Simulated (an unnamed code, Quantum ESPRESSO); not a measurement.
# GdAl: heat capacity C_V against temperature, fitted and tested on a withheld row

System: GdAl, 1 Gd and 1 Al in the cell, space group Pm-3m. Cell as run: a = 3.583, b = 3.583, c = 3.583 Å, angles 90.0, 90.0, 90.0°, 2 atoms.

Method: DFT PBEsol, scalar-relativistic, plane waves, PseudoDojo norm-conserving, 4f in core pseudopotentials (Quantum ESPRESSO 7.5). Settings shared by all rows: cutoff 44 Ry, 8×8×8 k-mesh, Gaussian occupations, smearing width 0.02 Ry, 2×2×2 q-mesh, acoustic sum rule “crystal”, DOS mesh 13×13×13. The files freeze the 4f shell of Gd into the core, so its moment is left out. These are harmonic frequencies at zero temperature: anharmonic shifts and linewidths and thermal expansion are left out. Spin-orbit coupling is left out, which can matter for the heavy elements here. The 4f electrons are frozen in the core as for a trivalent ion, in files made for PBE, so their moments and any magnetic order are left out. The relaxation ran at 44 Ry, under the 52 Ry recommended for these files; the stress of so short a basis can leave the cell about one per cent too small. The cutoff lies under the value recommended for these files.

Harmonic thermodynamic functions per atom, summed over the density of states scaled to three modes an atom; melting is ignored.

The table, with one value held back:

| temperature (K) | heat capacity C_V (J/mol-atom/K) |
| --- | --- |
| 0 | 0.00 |
| 50 | 9.06 |
| 100 | 16.36 |
| 200 | 21.99 |
| 300 | 23.54 |
| 400 | 24.13 |
| 500 | 24.42 |
| 600 | 24.58 |
| 700 | 24.67 |
| 800 | 24.74 |
| 900 | 24.78 |
| 1000 | ? |

**Question.** Fit the rows given and predict the heat capacity C_V at temperature = 1000 K.

**Law.** At high temperature the harmonic heat capacity approaches 3R as C_V = 3R (1 − Θ²/20T² + b/T⁴), a parabola in 1/T², with Θ the second-moment Debye temperature. Only rows above 0.85 × 3R are used. In symbols, C_V = c0 + c1 w + c2 w², w = 10⁴/T², with heat capacity C_V in J/mol-atom/K.

**Fit.** Least squares on 8 rows gives c0 = 24.9434, c1 = -13.3277 and c2 = 6.0606.

```csv
temperature (K),w,computed,fit,computed − fit
200,0.25,21.99,21.990,0.000
300,0.11111,23.54,23.537,0.003
400,0.0625,24.13,24.134,-0.004
500,0.04,24.42,24.420,0.000
600,0.027778,24.58,24.578,0.002
700,0.020408,24.67,24.674,-0.004
800,0.015625,24.74,24.737,0.003
900,0.012346,24.78,24.780,0.000
```

The intercept, 24.94, stands against 3R = 24.94 J/(mol K). From the linear term, Θ = √(−20 × 10⁴ c1 / c0) = 327 K.

**Prediction.** At temperature = 1000 K, w = 0.01, so the law predicts 24.811 J/mol-atom/K. The computed value is 24.81 J/mol-atom/K, within one unit of its last digit of the prediction. The row lies beyond the fitted rows, so this is an extrapolation. The miss is of the size of the rounding of the printed values.

Measured cost of this study's runs, whether or not they are used above (PBEsol, GdAl, 2 atoms, k-mesh 8×8×8, cutoff 44 Ry, q-mesh 2×2×2), on shared hosts:

| program | run | hardware | wall time |
| --- | --- | --- | --- |
| Quantum ESPRESSO's ph.x | phonons by linear response | 4 MPI ranks of Arm Neoverse V2 | 2.9 min |
| Quantum ESPRESSO's matdyn.x | phonon density of states, Eliashberg function | 1 thread of Arm Neoverse V2 | 7 s |

Each time is that of one step. Some steps read the files of earlier runs, which need not all be listed here.

[Host names and launcher messages were left out of these logs when they were recorded.]

[Logs are printed without paths, hosts, clocks, repeated set-up lines and the standing remarks that a program may print on its own settings, such as how far it seeks lower states.]

[Hosts, paths, dates, database ids (printed as entryN), source tags and the programs' standing remarks are cut or masked in the printed files.]
